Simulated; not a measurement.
# Formation energy and levels of the complex V_O-H in LuVO4 (I4_1/amd)

Charge states of V_O-H in LuVO4 (I4_1/amd), set against the band edges. Model: a cell of 24 host atoms with 1 O taken out and 1 H put in.

Method: place-levels on r2SCAN runs: charge-transition levels and formation energies with image-charge correction and potential alignment at the atomic sites; PAW set soft_1.

Most raw output is cut from this account.

### Step 1. Set-up

The cell holds 24 atoms: 4 Lu, 4 V, 15 O and 1 H. Cell: a = 7.015 Å, b = 7.015 Å, c = 6.215 Å, α = 90.0°, β = 90.0°, γ = 90.0°. It derives from LuVO4 (space group I4_1/amd). Nearest the centre at fractional (0.813, 0.500, 0.575): H24 at 0.00 Å, V7 at 1.70 Å, Lu4 at 2.25 Å, Lu1 at 2.41 Å, O9 at 2.62 Å, O21 at 2.64 Å, O22 at 2.86 Å, O16 at 2.86 Å.

The host's dielectric constants go in as inputs: (4.18, 4.18, 5.02) for the electrons alone, (10.08, 10.08, 17.57) with the ions, computed on the host (DFPT, PBEsol, on the r2SCAN cell), and a cell off the functional's own equilibrium shifts the ionic part.

The cell's shortest repeat is 6.2 Å.

### Step 2. What was run first

Levels follow from differences of total energies between charge states, each relaxed by itself.

Random displacements of about 0.05 Å break the site symmetry at the start, so that the relaxation can reach a distorted minimum if there is one. Forces are taken at one point at (¼, ¼, ¼). The cell holds 1 electron fewer than the neutral one, with a uniform background that keeps it neutral on the whole.

The sampling was tested on the host first: at the k-points planned (1x1x1 shifted 0.25 0.25 0.25) its energy lies 0.000 eV an atom from the dense-mesh value, under the bound of 0.02 eV set for this test; that bounds the host's error, not the defect's.

One state's input; the others differ in charge, spin, start and seed, and in occupations where the table says so.

qp1.relax/input.yaml reads:

```yaml
crystal:
  lattice:
    - [7.01514577, 0.0, 0.0]
    - [0.0, 7.01514577, 0.0]
    - [0.0, 0.0, 6.21476137]
  atoms:
    - { symbol: Lu, position: [0.0, 0.5, 0.25] }
    - { symbol: Lu, position: [0.5, 0.0, 0.75] }
    - { symbol: Lu, position: [0.0, 0.0, 0.0] }
    - { symbol: Lu, position: [0.5, 0.5, 0.5] }
    - { symbol: V, position: [0.0, 0.0, 0.5] }
    - { symbol: V, position: [0.5, 0.5, 0.0] }
    - { symbol: V, position: [0.0, 0.5, 0.75] }
    - { symbol: V, position: [0.5, 0.0, 0.25] }
    - { symbol: O, position: [0.1868775, 0.5, 0.57466726] }
    - { symbol: O, position: [0.6868775, 0.0, 0.07466726] }
    - { symbol: O, position: [0.0, 0.8131225, 0.32466726] }
    - { symbol: O, position: [0.5, 0.3131225, 0.82466726] }
    - { symbol: O, position: [0.0, 0.1868775, 0.32466726] }
    - { symbol: O, position: [0.5, 0.6868775, 0.82466726] }
    - { symbol: O, position: [0.3131225, 0.0, 0.07466726] }
    - { symbol: O, position: [0.8131225, 0.5, 0.57466726] }
    - { symbol: O, position: [0.0, 0.6868775, 0.92533274] }
    - { symbol: O, position: [0.5, 0.1868775, 0.42533274] }
    - { symbol: O, position: [0.3131225, 0.5, 0.17533274] }
    - { symbol: O, position: [0.8131225, 0.0, 0.67533274] }
    - { symbol: O, position: [0.1868775, 0.0, 0.67533274] }
    - { symbol: O, position: [0.6868775, 0.5, 0.17533274] }
    - { symbol: O, position: [0.0, 0.3131225, 0.92533274] }
    - { symbol: O, position: [0.5, 0.8131225, 0.42533274] }
  supercell: [1, 1, 1]
  defects:
    - { vacancy: 15 }
    - { interstitial: { symbol: H, position: [0.813279, 0.5, 0.573993] } }
total_charge: 1
basis:
  ecutwfc: 500
  xc_grid: 2
hamiltonian:
  xc: r2scan
  pseudopotentials: { kind: paw, paw: { folder: soft_1 } }
kpoints:
  mp_grid: { grid: [1, 1, 1], shift: [0.25, 0.25, 0.25] }
scf:
  occupations: { method: fixed }
  max_iter: 100
output:
  forces: true
  charged_corrections:
    epsilon: [4.18, 4.18, 5.02]
    static_epsilon: [10.08, 10.08, 17.57]
    defect_position: [0.813122, 0.5, 0.574667]
relax:
  f_tol: 0.02
  max_steps: 80
  random_displacement: { amplitude: 0.05, seed: 408 }
checkpoint:
  write: "../qp1.relax.run"
  compress: false
  write_wavefunctions: true
  write_every: 100000
```

On the command line:

```sh
dft run input.yaml --threads 8 --pin off --max-ram 15073MiB --backend cpu --events-out ev --progress --plain --runs-dir out
```

The relaxed structure is kept and the sampling changed to a 2×2×2 shifted mesh.

The run of this state that the levels use, under r2SCAN:

qp1.point/input.yaml reads:

```yaml
crystal:
  checkpoint: "../qp1.relax.run"
  host: checkpoint
total_charge: 1
basis:
  ecutwfc: 500
  xc_grid: 2
hamiltonian:
  xc: r2scan
  pseudopotentials: { kind: paw, paw: { folder: soft_1 } }
kpoints:
  mp_grid: { grid: [2, 2, 2], shift: [0.5, 0.5, 0.5] }
scf:
  occupations: { method: fermi_dirac, width: 0.01 }
  max_iter: 100
output:
  forces: true
  eigenvalues: true
  charged_corrections:
    epsilon: [4.18, 4.18, 5.02]
    static_epsilon: [10.08, 10.08, 17.57]
    defect_position: [0.813122, 0.5, 0.574667]
  eigenstates: { localisation: true }
  populations: true
  band_densities: [{ bands: [v1, v1] }, { bands: [c1, c1] }]
  write_density: true
  write_potential: true
  volumetric_format: npy
  elf: true
checkpoint:
  read: "../qp1.relax.run"
  write: "../qp1.point.run"
  compress: false
  write_wavefunctions: false
  write_every: 100000
```

Relaxations under r2SCAN at one point at (¼, ¼, ¼); times on 8 threads of Arm Neoverse V1, shared host:

| charge | moment (μB) | occupations | outcome | steps | largest displacement against the far atoms (Å) | time |
| --- | --- | --- | --- | --- | --- | --- |
| 0 | 1 | fixed | converged | 21 | 0.16 | 1.9 min |
| +1 | 0 | fixed | converged | 8 | 0.10 | 27 s |
| +2 | 1 | fixed | converged | 8 | 0.15 | 55 s |

Single points under r2SCAN at a 2×2×2 shifted mesh; times on 8 threads of Arm Neoverse V1, shared host:

```csv
charge,moment (μB),occupations,outcome,time
0,1,fermi-dirac,converged,29 s
+1,0,fermi-dirac,converged,11 s
+2,1,fermi-dirac,converged,29 s
```

Distances (Å) from the ideal centre to the nearest atoms after relaxation with r2SCAN:

```
charge  moment (μB)      1.      2.       3.       4.       5.      6.
     0            1  H 0.07  V 1.73  Lu 2.36  Lu 2.46   O 2.53  O 2.58
    +1            0  H 0.04  V 1.71  Lu 2.32  Lu 2.50   O 2.53  O 2.55
    +2            1  H 0.05  V 1.72  Lu 2.30   O 2.48  Lu 2.51  O 2.57
```

### Step 3. place-levels, r2SCAN, a 2×2×2 shifted mesh

A charged cell interacts with its images and the background, and its potential has another zero than the host's. place-levels removes the first by a point-charge model, screened by the static dielectric constant since the ions have relaxed around the charge, and the second by comparing potentials at atoms far from the defect.

The host is a run of the defect-free crystal in the same cutoffs, grids and k-points, so that basis and sampling errors cancel in part in the differences. Its band edges come from a run of the primitive cell that searches the zone for them. Chemical potentials are energies per atom of O (O2 molecule) and H (H2 molecule), run with the same functional and cutoff.

levels.point.yaml reads:

```yaml
host:
  run: host.point.run
  levels_from: { run: edges.point.run }
states: [q0_M1.point.run, qp1.point.run, qp2_M1.point.run]
geometry_from:
  q0_M1.point.run: q0_M1.relax.run
  qp1.point.run: qp1.relax.run
  qp2_M1.point.run: qp2_M1.relax.run
  host.point.run: host.relax.run
chemical_potentials:
  O:
    energy: -565.989614
    dataset: <sha256 of the dataset>
  H:
    energy: -15.945394
    dataset: "<sha256 of the dataset>"
epsilon: [4.18, 4.18, 5.02]
static_epsilon: [10.08, 10.08, 17.57]
vertical:
  - { from: qp1.point.run, to: qp1.point_neutral.run }
  - { from: qp2_M1.point.run, to: qp2_M1.point_neutral.run }
```

On the command line:

```sh
dft place-levels levels.point.yaml -- --threads 8 --pin off --max-ram 15073MiB
```

The job ended after 0.27 s (8 threads of Arm Neoverse V1, shared host).

Under r2SCAN the gap is 3.34 eV, (+2/+1) -0.01 (outside the gap) (with band filling), (+1/0) 2.70 eV.

Levels between the charges placed, in eV above the valence top:

|  | gap (eV) | (+2/+1) | (+1/0) |
| --- | --- | --- | --- |
| r2SCAN | 3.34 | -0.01 | 2.70 |

Corrections by state:

```
charge  moment (μB)  image terms and alignment (eV)  band filling (eV)                                  ε used  over the lowest of its charge, as the program ranks them, band filling apart (eV)
    +2          1.0                          -0.114             -0.012  principal values (10.08, 10.08, 17.57)                                                                              0.000
    +1          0.0                           0.049                  -  principal values (10.08, 10.08, 17.57)                                                                              0.000
     0          1.0                           0.000                  -                                       -                                                                              0.000
```

The charged structures listed were also run neutral, and place-levels reads from each pair, by the potential or the spins, how wide the charge is by which they differ; that can be the carrier of either run.

| charge | rms radius (Å) | spread where it is widest against the cell (Å) | wide from (Å) | reading |
| --- | --- | --- | --- | --- |
| +2 | 3.4 | 1.89 | 1.08 | wide |
| +1 | 1.6 | 1.07 | 1.08 | narrow |

The neutral runs of these pairs need not share the spin of the lowest neutral state, and very wide values only mean spread over the cell.

From the program's caveats on the states, each cut to its opening words:

- charge +2 (1 μB): it parts from the run at its places by a charge that spreads by about 1.9 Å along one vector (1.1 Å or more is wide), by its potential at epsilon [4.18, 4.18, [...]
- charge +2 (1 μB): a band-filling correction moves a carrier to the host's band edge, which changes its energy by -0.012 eV
- charge +2 (1 μB): its alignment with the host at atomic sites is doubtful: the mean over the far sites moves by +0.0670 eV from their farther parts to their nearer, more than [...]
- charge +2 (1 μB): its displacements don't fall off away from the defect: farther atoms stand 0.032 Å off the host's places
- charge +2 (1 μB), 0 (1 μB): flagged: stability check not made
- charge +1: its alignment with the host at atomic sites is doubtful: the mean over the far sites moves by +0.1190 eV from their farther parts to their nearer, more than [...]
- charge +1: the far atoms show a dipole or second moment of the defect's charge, for which the correction takes or leaves out 1.078 eV: further moments aren't read, and [...]
- charge +1: its displacements don't fall off away from the defect: farther atoms stand 0.018 Å off the host's places
- charge 0 (1 μB): its displacements don't fall off away from the defect: farther atoms stand 0.033 Å off the host's places

Chemical potentials of the elements' reference phases, run alike. Formation energy by charge state (elemental references; gap 3.34 eV):

```csv
charge,at valence top (eV),at conduction bottom (eV),correction included (eV)
+2,2.04,8.72,-0.13
+1,2.03,5.37,0.05
0,4.73,4.73,0.00
```

| Fermi level (eV) | lowest formation energy (eV) |
| --- | --- |
| 0.00 | 2.03 |
| 0.30 | 2.34 |
| 0.61 | 2.64 |
| 0.91 | 2.94 |
| 1.21 | 3.25 |
| 1.52 | 3.55 |
| 1.82 | 3.86 |
| 2.13 | 4.16 |
| 2.43 | 4.46 |
| 2.73 | 4.73 |
| 3.04 | 4.73 |
| 3.34 | 4.73 |

### Step 4. Effect of the sampling

The relaxations' own energies give the levels at their sampling, for comparison.

levels.relax_mesh.yaml reads:

```yaml
host:
  run: host.relax.run
  levels_from: { run: edges.relax.run }
states: [q0_M1.relax.run, qp1.relax.run, qp2_M1.relax.run]
chemical_potentials:
  O:
    energy: -565.989614
    dataset: <sha256 of the dataset>
  H:
    energy: -15.945394
    dataset: "<sha256 of the dataset>"
```

On the command line:

```sh
dft place-levels levels.relax_mesh.yaml -- --threads 8 --pin off --max-ram 15073MiB
```

Run time: 0.1 s. Hardware: 8 threads.

Levels between neighbouring charges, in eV above the valence top:

```
                        gap (eV)  (+2/+1)  (+1/0)
one point at (¼, ¼, ¼)      3.34     0.00    2.72
  a 2×2×2 shifted mesh      3.34    -0.01    2.70
```

Going from one point at (¼, ¼, ¼) to a 2×2×2 shifted mesh moves the levels that carry no band-filling term by up to 0.02 eV and formation energies against the elements by up to 0.02 eV; band-filling terms, which differ between samplings, are in these energies.

### Step 5. place-levels, r2SCAN, k-mesh 1x1x1 Gamma

The energy is taken again at the zone centre alone, on the same structure.

qp1.s0/input.yaml reads:

```yaml
crystal:
  checkpoint: "../qp1.relax.run"
  host: checkpoint
total_charge: 1
basis:
  ecutwfc: 500
  xc_grid: 2
hamiltonian:
  xc: r2scan
  pseudopotentials: { kind: paw, paw: { folder: soft_1 } }
kpoints:
  mp_grid: { grid: [1, 1, 1] }
scf:
  occupations: { method: fermi_dirac, width: 0.01 }
  max_iter: 100
output:
  forces: true
  eigenvalues: true
  charged_corrections:
    epsilon: [4.18, 4.18, 5.02]
    static_epsilon: [10.08, 10.08, 17.57]
    defect_position: [0.813122, 0.5, 0.574667]
checkpoint:
  read: "../qp1.relax.run"
  write: "../qp1.s0.run"
  compress: false
  write_wavefunctions: false
  write_every: 100000
```

Elapsed: 3.2 s, on 8 threads; peak memory 0.63 GiB.

levels.s0.yaml reads:

```yaml
host:
  run: host.s0.run
  levels_from: { run: edges.s0.run }
states: [q0_M1.s0.run, qp1.s0.run, qp2_M1.s0.run]
geometry_from:
  q0_M1.s0.run: q0_M1.relax.run
  qp1.s0.run: qp1.relax.run
  qp2_M1.s0.run: qp2_M1.relax.run
  host.s0.run: host.relax.run
chemical_potentials:
  O:
    energy: -565.989614
    dataset: <sha256 of the dataset>
  H:
    energy: -15.945394
    dataset: "<sha256 of the dataset>"
```

On the command line:

```sh
dft place-levels levels.s0.yaml -- --threads 8 --pin off --max-ram 15073MiB
```

It took 0.16 s on 8 threads.

Under r2SCAN the gap is 3.34 eV, (+2/+1) -0.01 (outside the gap), (+1/0) 2.63 eV.

### Step 6. Levels against the band edges, r2SCAN, k-mesh 1x1x1 zone corner

The energy is taken again at a 1×1×1 shifted mesh, on the same structure.

qp1.s1/input.yaml, as its differences from qp1.s0/input.yaml of step 5:

```diff
@@ -11,3 +11,3 @@
 kpoints:
-  mp_grid: { grid: [1, 1, 1] }
+  mp_grid: { grid: [1, 1, 1], shift: [0.5, 0.5, 0.5] }
 scf:
@@ -24,3 +24,3 @@
   read: "../qp1.relax.run"
-  write: "../qp1.s0.run"
+  write: "../qp1.s1.run"
   compress: false
```

Wall time 3.1 s (8 threads); peak memory 0.75 GiB.

levels.s1.yaml reads:

```yaml
host:
  run: host.s1.run
  levels_from: { run: edges.s1.run }
states: [q0_M1.s1.run, qp1.s1.run, qp2_M1.s1.run]
geometry_from:
  q0_M1.s1.run: q0_M1.relax.run
  qp1.s1.run: qp1.relax.run
  qp2_M1.s1.run: qp2_M1.relax.run
  host.s1.run: host.relax.run
chemical_potentials:
  O:
    energy: -565.989614
    dataset: <sha256 of the dataset>
  H:
    energy: -15.945394
    dataset: "<sha256 of the dataset>"
```

On the command line:

```sh
dft place-levels levels.s1.yaml -- --threads 8 --pin off --max-ram 15073MiB
```

It took 0.16 s on 8 threads.

Under r2SCAN the gap is 3.34 eV, (+2/+1) 0.00 (with band filling), (+1/0) 2.73 eV; the stage before (r2SCAN, at other k-points) gave a gap of 3.34 eV and levels within 0.10 eV of these.

(Continued in part 2 of 2.)

[Logs are printed without paths, hosts, clocks, repeated set-up lines and the standing remarks that a program may print on its own settings, such as how far it seeks lower states.]

[Hosts, paths, dates, database ids (printed as entryN), source tags and the programs' standing remarks are cut or masked in the printed files.]

[Where a table of states has a column of steps, it counts the stored structures, which are thinned; the runs took as many ionic steps or more.]

[A defect's name tells the site on which it was built; relaxed atoms can leave that site.]

[For some hosts the program warned that the k-mesh of the response run may be too coarse for force constants and the static dielectric constant; such warnings are not shown here.]
